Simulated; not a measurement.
**Charge state −2 of Si_C (site 2) in SiC (P6_3mc)**

One charge state (−2) of a antisite in SiC (P6_3mc), run in a cell of 108 host atoms with 1 C taken out and 1 Si put in.

Calculated with an electronic-structure code; plane-wave PAW DFT, r2SCAN; relaxation and single points of a defect supercell at fixed charge in a uniform background.

## 1. The starting structure

The cell holds 108 atoms: 55 Si and 53 C. Cell: a = 9.236 Å, b = 9.236 Å, c = 15.108 Å, α = 90.0°, β = 90.0°, γ = 120.0°. It derives from SiC (space group P6_3mc). Nearest the centre at fractional (0.667, 0.667, 0.374): Si104 at 0.00 Å, Si62 at 1.88 Å, Si98 at 1.88 Å, Si50 at 1.88 Å, Si101 at 1.89 Å, C70 at 3.08 Å, C106 at 3.08 Å, C58 at 3.08 Å. The cell carries charge −2.

Screening for the image-charge correction: ε∞ = (7.09, 7.09, 7.35), ε0 = (10.43, 10.43, 10.95), computed on the host (DFPT, PBEsol, on the r2SCAN cell), and a cell off the functional's own equilibrium shifts the ionic part.

The cell's shortest repeat is 9.2 Å.

Spin is on, and the cell's moment is fixed at 2 μB.

## 2. Relaxing the atoms, r2SCAN

Random displacements of about 0.05 Å break the site symmetry at the start, so that the relaxation can reach a distorted minimum if there is one. Forces are taken at one point at (¼, ¼, ¼). The cell holds 2 electrons more than the neutral one, with a uniform background that keeps it neutral on the whole. The moment is locked at 2 μB to get this spin state; other moments, where tried, are runs of their own.

File qm2_M2.relax/input.yaml:

```yaml
crystal:
  lattice:
    - [9.23599493, 0.0, 0.0]
    - [-4.61799746, 7.99860624, 0.0]
    - [0.0, 0.0, 15.1078644]
  atoms:
    - { symbol: Si, position: [0.11111111, 0.22222222, 0.8329854] }
    - { symbol: Si, position: [0.22222222, 0.11111111, 0.3329854] }
[... 2 atom lines left out ...]
    - { symbol: Si, position: [0.0, 0.0, 0.49972248] }
[... 2 atom lines left out ...]
    - { symbol: C, position: [0.0, 0.0, 0.37436694] }
[... 5 atom lines left out ...]
    - { symbol: Si, position: [0.22222222, 0.44444444, 0.3329854] }
[... 7 atom lines left out ...]
    - { symbol: C, position: [0.22222222, 0.44444444, 0.20799668] }
    - { symbol: C, position: [0.22222222, 0.44444444, 0.54152848] }
[... 2 atom lines left out ...]
    - { symbol: Si, position: [0.22222222, 0.77777778, 0.3329854] }
[... 1 atom line left out ...]
    - { symbol: Si, position: [0.11111111, 0.88888889, 0.16650102] }
    - { symbol: Si, position: [0.0, 0.66666667, 0.49972248] }
[... 2 atom lines left out ...]
    - { symbol: C, position: [0.0, 0.66666667, 0.37436694] }
[... 1 atom line left out ...]
    - { symbol: C, position: [0.22222222, 0.77777778, 0.20799668] }
[... 3 atom lines left out ...]
    - { symbol: Si, position: [0.55555556, 0.11111111, 0.3329854] }
[... 1 atom line left out ...]
    - { symbol: Si, position: [0.44444444, 0.22222222, 0.16650102] }
[... 9 atom lines left out ...]
    - { symbol: Si, position: [0.55555556, 0.44444444, 0.3329854] }
    - { symbol: Si, position: [0.55555556, 0.44444444, 0.66650102] }
    - { symbol: Si, position: [0.44444444, 0.55555556, 0.16650102] }
    - { symbol: Si, position: [0.33333333, 0.33333333, 0.49972248] }
[... 2 atom lines left out ...]
    - { symbol: C, position: [0.33333333, 0.33333333, 0.37436694] }
[... 1 atom line left out ...]
    - { symbol: C, position: [0.55555556, 0.44444444, 0.20799668] }
    - { symbol: C, position: [0.55555556, 0.44444444, 0.54152848] }
[... 2 atom lines left out ...]
    - { symbol: Si, position: [0.55555556, 0.77777778, 0.3329854] }
    - { symbol: Si, position: [0.55555556, 0.77777778, 0.66650102] }
    - { symbol: Si, position: [0.44444444, 0.88888889, 0.16650102] }
    - { symbol: Si, position: [0.33333333, 0.66666667, 0.49972248] }
[... 2 atom lines left out ...]
    - { symbol: C, position: [0.33333333, 0.66666667, 0.37436694] }
[... 1 atom line left out ...]
    - { symbol: C, position: [0.55555556, 0.77777778, 0.20799668] }
    - { symbol: C, position: [0.55555556, 0.77777778, 0.54152848] }
[... 2 atom lines left out ...]
    - { symbol: Si, position: [0.88888889, 0.11111111, 0.3329854] }
[... 2 atom lines left out ...]
    - { symbol: Si, position: [0.66666667, 0.0, 0.49972248] }
[... 2 atom lines left out ...]
    - { symbol: C, position: [0.66666667, 0.0, 0.37436694] }
[... 1 atom line left out ...]
    - { symbol: C, position: [0.88888889, 0.11111111, 0.20799668] }
    - { symbol: C, position: [0.88888889, 0.11111111, 0.54152848] }
[... 2 atom lines left out ...]
    - { symbol: Si, position: [0.88888889, 0.44444444, 0.3329854] }
[... 1 atom line left out ...]
    - { symbol: Si, position: [0.77777778, 0.55555556, 0.16650102] }
    - { symbol: Si, position: [0.66666667, 0.33333333, 0.49972248] }
[... 2 atom lines left out ...]
    - { symbol: C, position: [0.66666667, 0.33333333, 0.37436694] }
[... 1 atom line left out ...]
    - { symbol: C, position: [0.88888889, 0.44444444, 0.20799668] }
    - { symbol: C, position: [0.88888889, 0.44444444, 0.54152848] }
[... 2 atom lines left out ...]
    - { symbol: Si, position: [0.88888889, 0.77777778, 0.3329854] }
    - { symbol: Si, position: [0.88888889, 0.77777778, 0.66650102] }
    - { symbol: Si, position: [0.77777778, 0.88888889, 0.16650102] }
    - { symbol: Si, position: [0.66666667, 0.66666667, 0.49972248] }
[... 2 atom lines left out ...]
    - { symbol: Si, position: [0.66666667, 0.66666667, 0.37436694] }
[... 1 atom line left out ...]
    - { symbol: C, position: [0.88888889, 0.77777778, 0.20799668] }
    - { symbol: C, position: [0.88888889, 0.77777778, 0.54152848] }
    - { symbol: C, position: [0.77777778, 0.88888889, 0.04152848] }
  host:
    repeats: [3, 3, 1]
    atoms:
      - { symbol: Si, position: [0.33333333, 0.66666667, 0.8329854] }
      - { symbol: Si, position: [0.66666667, 0.33333333, 0.3329854] }
      # ... 10 more atoms of the perfect host
total_charge: -2
basis:
  ecutwfc: 500
  xc_grid: 2
hamiltonian:
  xc: r2scan
  pseudopotentials: { kind: paw, paw: { folder: soft_1 } }
kpoints:
  mp_grid: { grid: [1, 1, 1], shift: [0.25, 0.25, 0.25] }
magnetization:
  spin_polarized: true
  initial_magnetization: 2
  spin_locking: { lock_magnetization: hard }
scf:
  occupations: { method: fixed }
  max_iter: 100
output:
  forces: true
  charged_corrections:
    epsilon: [7.09, 7.09, 7.35]
    static_epsilon: [10.43, 10.43, 10.95]
    defect_position: [0.666667, 0.666667, 0.374367]
relax:
  f_tol: 0.02
  max_steps: 80
  random_displacement: { amplitude: 0.05, seed: 250 }
checkpoint:
  write: "../qm2_M2.relax.run"
  compress: false
  write_wavefunctions: true
  write_every: 100000
```

On the command line:

```bash
$ dft run input.yaml --threads 8 --pin off --max-ram 15073MiB --backend cpu --events-out ev --progress --plain --runs-dir out
```

Numbers of over 12 decimals in the logs are rounded to 6 here.

Log:

```text
[... repeated set-up lines and file paths are left out, and long positions are rounded to six places ...]
Warning: This run holds its total moment fixed (magnetization.spin_locking.lock_magnetization: hard) and mixes its density by anderson or broyden (scf.mixing.algorithm, typed or taken by auto). [...]
Engine: dft, aarch64-unknown-linux-gnu
Pseudopotentials: kind: paw
Pseudopotential: Si, paw, valence charge 4, recommended cutoff 500 eV (meta_gga), soft_1/Si.paw
Pseudopotential: C, paw, valence charge 4, recommended cutoff 500 eV (meta_gga), soft_1/C.paw
Functional definition: r2SCAN
  parameter k0 = 0.174
  parameter k1 = 0.065
  parameter a1 = 4.9479
  exchange = r2scan_x(k0 = k0, k1 = k1, a1 = a1)
  correlation = r2scan_c
Crystal: 108 atoms, lattice volume = 1116.095 Å³
Basis set: ecut = 500 eV, 28399 PW (Γ), exchange–correlation on 144×144×240 points (8 copies of the dense FFT grid, shifted against one another)
Bands: 326, of which v1, the nominal top of the filled ones, is band 217 counted from 1 (216 counted from 0)
Symmetry: 1 space group operations
k-points: 1
Non-local potential: Si, projectors of the file, l = 0: 2, l = 1: 2, l = 2: 1
Non-local potential: C, projectors of the file, l = 0: 2, l = 1: 2, l = 2: 1
PAW form: soft (Blöchl's): semilocal exchange-correlation on the pseudo side does not see the compensation charge
PAW frozen core: Si, regenerated for the run's functional (the file was generated under x = pbe(κ = 0.804, μ = 0.219515), c = pbe(β = 0.066725))
PAW frozen core: C, regenerated for the run's functional (the file was generated under x = pbe(κ = 0.804, μ = 0.219515), c = pbe(β = 0.066725))
PAW one-centre angular grid: Si, 302 points (default); XC on 160 Gauss nodes
PAW one-centre angular grid: C, 302 points (default); XC on 219 of its mesh's 2255 points in the sphere
Initial density: superposition of atomic densities (chi_scale 0.1, normalization cell)
Starting moments: Σ|m| = 2 μB on 108 of 108 sites
Initial wavefunctions: pseudopotential atomic-orbital guess
Functional: x = r2scan, c = r2scan; τ floored in thin density (d = 2e-4 eV/Å³)
SCF iter   1: F=—  HF=-48554.899608 eV  |F-HF|=—  |Δ(HF+E_count)|=         —  Δρ=7.08e-2 (↑6.98e-2 ↓7.08e-2)  dr2=2.71e2  dr2_τ=7.27e0  dr2_m=1.48e-2  M=2.000 μB ∫|m|=2.000 μB  β_m=1.20  ethr=3.10e-3  ⟨swp⟩=5.0  Hψ=2236  notcnv=0  defer=210
preconditioner: auto → Resta (q_TF=auto, 2.331 Å⁻¹)  ε∞=3.9  [insulator: Δε(μ)=0.222 eV  Ē_g=13.689 eV  n_scr=244 (ndim 8)  ℏωp=23.2 eV  f_vac=0.000  ε∞_Penn≈3.9]
spin=Collinear: Resta preconditioning applied to the charge; magnetization (m = ρ↑ − ρ↓) channel mixes plain (no charge-response kernel on spin).
SCF iter   2: F=—  HF=-48502.397371 eV  |F-HF|=—  |Δ(HF+E_count)|=    5.25e1  Δρ=4.11e-2 (↑4.11e-2 ↓4.11e-2)  dr2=8.92e1  dr2_τ=3.66e-1  dr2_m=7.12e-4  M=2.000 μB ∫|m|=2.073 μB  β_m=1.20  ethr=3.10e-3  ⟨swp⟩=3.0  Hψ=1115  notcnv=0  defer=213  κ⁻¹=1.0e0(r=1)
SCF iter   3: F=—  HF=-48485.903552 eV  |F-HF|=—  |Δ(HF+E_count)|=    1.65e1  Δρ=1.56e-2 (↑1.56e-2 ↓1.56e-2)  dr2=7.62e0  dr2_τ=3.37e-2  dr2_m=9.06e-4  M=2.000 μB ∫|m|=2.146 μB  β_m=1.20  ethr=3.10e-3  ⟨swp⟩=3.0  Hψ=1003  notcnv=0  defer=212  κ⁻¹=6.3e-2(r=2)
SCF iter   4: F=—  HF=-48486.588365 eV  |F-HF|=—  |Δ(HF+E_count)|=   6.85e-1  Δρ=1.02e-2 (↑1.02e-2 ↓1.02e-2)  dr2=2.66e0  dr2_τ=1.42e-2  dr2_m=8.74e-5  M=2.000 μB ∫|m|=2.119 μB  β_m=1.20  ethr=1.76e-3  ⟨swp⟩=3.0  Hψ=931  notcnv=0  defer=214  κ⁻¹=3.8e-3(r=3)
SCF iter   5: F=—  HF=-48487.012185 eV  |F-HF|=—  |Δ(HF+E_count)|=   4.24e-1  Δρ=1.27e-3 (↑1.27e-3 ↓1.22e-3)  dr2=8.94e-2  dr2_τ=7.29e-4  dr2_m=2.97e-4  M=2.000 μB ∫|m|=2.088 μB  β_m=1.20  ethr=6.14e-4  ⟨swp⟩=2.5  Hψ=829  notcnv=0  defer=214  κ⁻¹=8.8e-5(r=4)
SCF iter   6: F=—  HF=-48487.019729 eV  |F-HF|=—  |Δ(HF+E_count)|=   7.54e-3  Δρ=6.45e-4 (↑6.45e-4 ↓6.42e-4)  dr2=4.09e-2  dr2_τ=1.92e-4  dr2_m=3.98e-4  M=2.000 μB ∫|m|=2.106 μB  β_m=1.20  ethr=2.06e-5  ⟨swp⟩=3.0  Hψ=780  notcnv=0  defer=214  κ⁻¹=4.3e-5(r=5)
SCF iter   7: F=—  HF=-48487.019690 eV  |F-HF|=—  |Δ(HF+E_count)|=   3.93e-5  Δρ=5.46e-4 (↑5.35e-4 ↓5.46e-4)  dr2=1.57e-2  dr2_τ=4.97e-5  dr2_m=5.09e-5  M=2.000 μB ∫|m|=2.101 μB  β_m=1.20  ethr=9.42e-6  ⟨swp⟩=2.0  Hψ=450  notcnv=0  defer=214  κ⁻¹=7.4e-6(r=6)
SCF iter   8: F=—  HF=-48487.021518 eV  |F-HF|=—  |Δ(HF+E_count)|=   1.83e-3  Δρ=1.90e-4 (↑1.90e-4 ↓1.87e-4)  dr2=4.91e-3  dr2_τ=6.33e-6  dr2_m=2.53e-5  M=2.000 μB ∫|m|=2.100 μB  β_m=1.20  ethr=3.62e-6  ⟨swp⟩=3.0  Hψ=780  notcnv=0  defer=214  κ⁻¹=7.9e-7(r=7)
SCF iter   9: F=—  HF=-48487.020920 eV  |F-HF|=—  |Δ(HF+E_count)|=   5.98e-4  Δρ=1.21e-4 (↑1.21e-4 ↓1.20e-4)  dr2=4.80e-4  dr2_τ=2.17e-6  dr2_m=1.43e-6  M=2.000 μB ∫|m|=2.099 μB  β_m=1.20  ethr=1.13e-6  ⟨swp⟩=1.0  Hψ=652  notcnv=0  defer=214  κ⁻¹=7.7e-7(r=8)
SCF iter  10: F=—  HF=-48487.021097 eV  |F-HF|=—  |Δ(HF+E_count)|=   1.78e-4  Δρ=3.17e-5 (↑3.10e-5 ↓3.17e-5)  dr2=1.06e-4  dr2_τ=2.59e-7  dr2_m=1.56e-6  M=2.000 μB ∫|m|=2.096 μB  β_m=1.20  ethr=1.11e-7  ⟨swp⟩=2.0  Hψ=772  notcnv=0  defer=214  κ⁻¹=4.7e-7(r=8)
SCF iter  11: F=—  HF=-48487.021106 eV  |F-HF|=—  |Δ(HF+E_count)|=   8.84e-6  Δρ=1.68e-5 (↑1.63e-5 ↓1.68e-5)  dr2=1.51e-5  dr2_τ=4.83e-8  dr2_m=7.86e-8  M=2.000 μB ∫|m|=2.097 μB  β_m=1.20  ethr=2.43e-8  ⟨swp⟩=2.0  Hψ=589  notcnv=0  defer=214  κ⁻¹=1.2e-6(r=8)
SCF iter  12: F=—  HF=-48487.021104 eV  |F-HF|=—  |Δ(HF+E_count)|=   1.89e-6  Δρ=6.83e-6 (↑6.83e-6 ↓6.78e-6)  dr2=2.21e-6  dr2_τ=8.41e-9  dr2_m=6.03e-8  M=2.000 μB ∫|m|=2.097 μB  β_m=1.20  ethr=2.30e-9  ⟨swp⟩=4.0  Hψ=1794  notcnv=0  κ⁻¹=5.5e-7(r=8)
SCF iter  13: F=-48487.021105 eV  HF=-48487.021105 eV  |F-HF|=4.01e-8  |Δ(HF+E_count)|=   1.65e-7  Δρ=3.51e-6 (↑3.48e-6 ↓3.51e-6)  dr2=5.14e-7  dr2_τ=2.55e-9  dr2_m=6.96e-9  M=2.000 μB ∫|m|=2.097 μB  ethr=5.09e-10  ⟨swp⟩=3.0  Hψ=1422  notcnv=0
SCF 1 converged in 13 iterations: F = -48487.021105 eV  dr2 = 5.14e-7
  greatest PAW one-centre occupation: 0.774 electrons in one spin orbital (limit 2), on the Si atom at site 103 (counted from 0), in its partial waves of l = 0
relax step   1: F+E_penalty+E_count = -48487.02110462 eV  Δ(F+E_penalty+E_count) = +0.000e0 eV  max|allowed force component| = 1.126e1 eV/Å  Δτ_max = 0.0000 Å  (13 SCF iters, dr2 threshold 1.00e-5 eV, accepted)
[... the SCF cycles and remarks between the steps are left out from here to the last step ...]
relax step   2: F+E_penalty+E_count = -48493.29255969 eV  Δ(F+E_penalty+E_count) = -6.271e0 eV  max|allowed force component| = 2.326e0 eV/Å  Δτ_max = 0.1948 Å  (9 SCF iters, dr2 threshold 1.00e-4 eV, accepted)
[...]
SCF iter   2: F=—  HF=-48494.758411 eV  |F-HF|=—  |Δ(HF+E_count)|=   4.96e-7  Δρ=3.89e-5 (↑3.88e-5 ↓3.89e-5)  dr2=6.06e-5  dr2_τ=6.72e-8  dr2_m=3.86e-9  M=2.000 μB ∫|m|=2.092 μB  β_m=1.20  ethr=2.59e-8  ⟨swp⟩=2.0  Hψ=918  notcnv=0  defer=213  κ⁻¹=1.0e0(r=1)
SCF iter   3: F=—  HF=-48494.757952 eV  |F-HF|=—  |Δ(HF+E_count)|=   4.59e-4  Δρ=1.61e-5 (↑1.61e-5 ↓1.61e-5)  dr2=9.27e-6  dr2_τ=2.64e-8  dr2_m=3.18e-9  M=2.000 μB ∫|m|=2.092 μB  β_m=1.20  ethr=1.40e-8  ⟨swp⟩=2.5  Hψ=864  notcnv=0  defer=208  κ⁻¹=3.3e-1(r=2)
SCF iter   4: F=—  HF=-48494.757951 eV  |F-HF|=—  |Δ(HF+E_count)|=   5.54e-7  Δρ=6.00e-6 (↑6.00e-6 ↓5.96e-6)  dr2=1.09e-6  dr2_τ=4.46e-9  dr2_m=1.24e-9  M=2.000 μB ∫|m|=2.092 μB  β_m=1.20  ethr=2.14e-9  ⟨swp⟩=3.0  Hψ=876  notcnv=0  defer=208  κ⁻¹=1.6e-2(r=3)
SCF iter   5: F=—  HF=-48494.757951 eV  |F-HF|=—  |Δ(HF+E_count)|=   2.09e-7  Δρ=3.18e-6 (↑3.17e-6 ↓3.18e-6)  dr2=3.06e-7  dr2_τ=1.35e-9  dr2_m=2.33e-10  M=2.000 μB ∫|m|=2.092 μB  β_m=1.20  ethr=2.50e-10  ⟨swp⟩=2.5  Hψ=808  notcnv=0  defer=208  κ⁻¹=1.0e-3(r=4)
SCF iter   6: F=—  HF=-48494.757952 eV  |F-HF|=—  |Δ(HF+E_count)|=   8.74e-8  Δρ=1.10e-6 (↑1.10e-6 ↓1.02e-6)  dr2=1.38e-7  dr2_τ=1.99e-10  dr2_m=1.39e-9  M=2.000 μB ∫|m|=2.092 μB  β_m=1.20  ethr=2.30e-11  ⟨swp⟩=4.0  Hψ=1604  notcnv=0  κ⁻¹=1.7e-4(r=5)
SCF iter   7: F=-48494.757952 eV  HF=-48494.757952 eV  |F-HF|=3.98e-9  |Δ(HF+E_count)|=  6.62e-10  Δρ=7.86e-7 (↑7.81e-7 ↓7.86e-7)  dr2=2.58e-8  dr2_τ=9.84e-11  dr2_m=5.39e-11  M=2.000 μB ∫|m|=2.092 μB  ethr=2.30e-11  ⟨swp⟩=3.0  Hψ=1282  notcnv=0
SCF 6 converged in 7 iterations: F = -48494.757952 eV  dr2 = 2.58e-8
relax step   6: F+E_penalty+E_count = -48494.75795154 eV  Δ(F+E_penalty+E_count) = -1.098e-4 eV  max|allowed force component| = 7.256e-3 eV/Å  Δτ_max = 0.0010 Å  (7 SCF iters, accepted)
NSCF: frozen V_eff on 1 k-points
the band table was solved once a step of the walk had ended and its energy, with any forces and stress, was formed, with the checks that follow a solve (3496 applications of the Hamiltonian). They found nothing against the state; [...]
iter 1 solved again at ethr=5.91e-12 eV; its pass at ethr=3.10e-3 eV (dr2=2.56e-8 eV) is discarded
SCF iter   1: F=—  HF=-48494.757952 eV  |F-HF|=—  |Δ(HF+E_count)|=         —  Δρ=7.86e-7 (↑7.81e-7 ↓7.86e-7)  dr2=2.58e-8  dr2_τ=9.84e-11  dr2_m=5.44e-11  M=2.000 μB ∫|m|=2.092 μB  β_m=1.20  ethr=5.91e-12  ⟨swp⟩=1.0  Hψ=1810  notcnv=0
SCF iter   2: F=-48494.757952 eV  HF=-48494.757952 eV  |F-HF|=3.64e-9  |Δ(HF+E_count)|=   2.13e-9  Δρ=5.74e-7 (↑5.74e-7 ↓5.74e-7)  dr2=8.99e-9  dr2_τ=5.05e-11  dr2_m=1.21e-11  M=2.000 μB ∫|m|=2.092 μB  ethr=5.91e-12  ⟨swp⟩=3.0  Hψ=1096  notcnv=0
SCF 7 converged in 2 iterations: F = -48494.757952 eV  dr2 = 8.99e-9
NSCF: frozen V_eff on 1 k-points
the band table was solved once a step of the walk had ended and its energy, with any forces and stress, was formed, with the checks that follow a solve (2128 applications of the Hamiltonian). They found nothing against the state; [...]
SCF converged after 2 iterations
Stability not checked: this state was not tested for a lower state beside it, because the mixer in use, unlike msr1, does not test its closes by its own steps (another_mixer; see scf.mixing.algorithm and scf.lower_state_search)
Magnetization: 2.0000 μB (218.0000 up, 216.0000 down)
Absolute magnetization: 2.0963 μB (∫|ρ↑−ρ↓|, with the PAW one-centre terms)
Spin contamination: 0.0017 ħ² per cell (⟨S²⟩ above its minimum at these occupations)
Per-site moments (μB) at R_I (Å): [(0.00270451, 0.775569), (0.00345705, 0.765319), (0.00547191, 0.776402), [... 105 left out ...]
Free energy (F): -48494.757952 eV
Harris-Foulkes:  -48494.757952 eV  (|F-HF|=3.64e-9)
Internal energy: -48494.757952 eV  (E = F + TS)
E sigma→0 (E₀):  -48494.757952 eV
Fermi energy:    12.172367 (↑ 12.172367, ↓ 9.750352) eV
--- Per-component energies (eV) ---
  E_band       = 1416.138332
  E_kinetic    = 7224.500724
  E_local      = -5087.782620  (includes V_loc(G=0)·N_el)
  E_nonlocal   = 2395.703722
  E_hartree    = 1741.480622
  E_xc         = -5515.623356
  E_vxc        = -6394.148955  (∫ρ·V_xc dr)
  E_paw        = -33895.263516  (= ΣΔE_a)
  E_vpaw       = -502.395557  (= ΣTr[D̂ρ^β])
  E_aug_tail   = 0.000816  (compensation charges beyond the density's cutoff)
  E_vtau       = 297.298873  (kinetic-family band-sum trace: ∫τ·v_τ [+ j·A + Jᵃ·Aᵃ] dr)
  E_ewald      = -15352.257506
  E_core_change = -5.516836  (= ΣΔE_core)
  E_smearing   = -0.000000  (= −TS)
  E_closure    = 0.000000  (closes the sum)
  E_deformation_potential = -36.393836  (in the stress; not in F)
  Σ components = -48494.757952   (vs F -48494.757952, Δ=0.00e0)
--- Forces (eV/Å), atoms counted from 1 ---
  atom   1  Si     0.00137586    -0.00009679    -0.00022038
  atom   2  Si     0.00003509     0.00166532     0.00126566
  [... 47 atoms left out ...]
  atom  50  Si    -0.00021431     0.00633542     0.00201739
  [... 7 atoms left out ...]
  atom  58  C      0.00072627    -0.00034556    -0.00052287
  [... 3 atoms left out ...]
  atom  62  Si     0.00274016    -0.00216810     0.00179390
  [... 5 atoms left out ...]
  atom  68  C     -0.00002816     0.00045492    -0.00195596
  [... 1 atom left out ...]
  atom  70  C      0.00103626    -0.00044620    -0.00061095
  [... 9 atoms left out ...]
  atom  80  C      0.00060212    -0.00074671    -0.00069365
  [... 17 atoms left out ...]
  atom  98  Si    -0.00297242    -0.00196630     0.00136296
  [... 2 atoms left out ...]
  atom 101  Si    -0.00056977    -0.00099221    -0.00784617
  [... 2 atoms left out ...]
  atom 104  Si     0.00061549    -0.00193535     0.00224053
  [... 1 atom left out ...]
  atom 106  C     -0.00018788     0.00017102    -0.00051829
  [... 2 atoms left out ...]
  max |Σ_I F_I| component: 6.31e-2 eV/Å
--- Charged-cell corrections in eV (Makov–Payne, q = -2.000 e, ε = [10.430, 10.430, 10.950]) ---
  F (periodic)     = -48494.757952  (uncorrected; the corrections below are reported, never added to it)
  E_corr1          = +0.666091  (monopole, q²α_M/2ε̄L, of the cell on which ε is isotropic)
  F Makov-Payne    = -48494.091861  (F + E_corr1; no measured alignment; for a localised charge, not one spread in a band: unchecked)
  no potential alignment in this run, which stands beside a crystal: run the host's input off dft write-host-input, and read the two finished runs by dft place-levels (neither reads a slab, a wire or a sheet, whose cell leaves a vacuum)
--- Band table (eV) ---
  k-point 0 ↑: bands = ["-6.4459", "-6.1667", "-5.9772", "-5.9280", [... 318 left out ...] "18.1745", "18.1835", "18.2193", "18.2506"]
  k-point 0 ↓: bands = ["-6.4141", "-6.1347", "-5.9464", "-5.8972", [... 318 left out ...] "18.2101", "18.2229", "18.2610", "18.2924"]
--- Relaxed structure (6 steps of the walk, 6 accepted, 0 SCFs on fresh bases) ---
  F+E_penalty+E_count = -48494.75795154 eV   max|allowed force component| = 7.256e-3 eV/Å
  atoms:
    - { symbol: Si, position: [0.112433, 0.220832, 0.832889] }
    - { symbol: Si, position: [0.220913, 0.112463, 0.332512] }
    [... 47 atoms left out ...]
    - { symbol: Si, position: [0.539609, 0.417827, 0.326274] }
    [... 7 atoms left out ...]
    - { symbol: C, position: [0.552670, 0.440103, 0.203298] }
    [... 3 atoms left out ...]
    - { symbol: Si, position: [0.539352, 0.793837, 0.326054] }
    [... 5 atoms left out ...]
    - { symbol: C, position: [0.325848, 0.668439, 0.375146] }
    [... 1 atom left out ...]
    - { symbol: C, position: [0.552788, 0.780923, 0.203129] }
    [... 9 atoms left out ...]
    - { symbol: C, position: [0.664824, 0.007429, 0.375089] }
    [... 17 atoms left out ...]
    - { symbol: Si, position: [0.915422, 0.793623, 0.326292] }
    [... 2 atoms left out ...]
    - { symbol: Si, position: [0.665714, 0.667312, 0.517737] }
    [... 2 atoms left out ...]
    - { symbol: Si, position: [0.664479, 0.668934, 0.375082] }
    [... 1 atom left out ...]
    - { symbol: C, position: [0.893468, 0.780844, 0.203316] }
    [... 2 atoms left out ...]
```

Run time: 4.5 min. Hardware: 8 threads of Arm Neoverse V1, shared host; peak memory 5.4 GiB.

(Part 1 of 2 ends here.)

[Logs are printed without paths, hosts, clocks, repeated set-up lines and the standing remarks that a program may print on its own settings, such as how far it seeks lower states.]

[Hosts, paths, dates, database ids (printed as entryN), source tags and the programs' standing remarks are cut or masked in the printed files.]

[A defect's name tells the site on which it was built; relaxed atoms can leave that site.]

[For some hosts the program warned that the k-mesh of the response run may be too coarse for force constants and the static dielectric constant; such warnings are not shown here.]
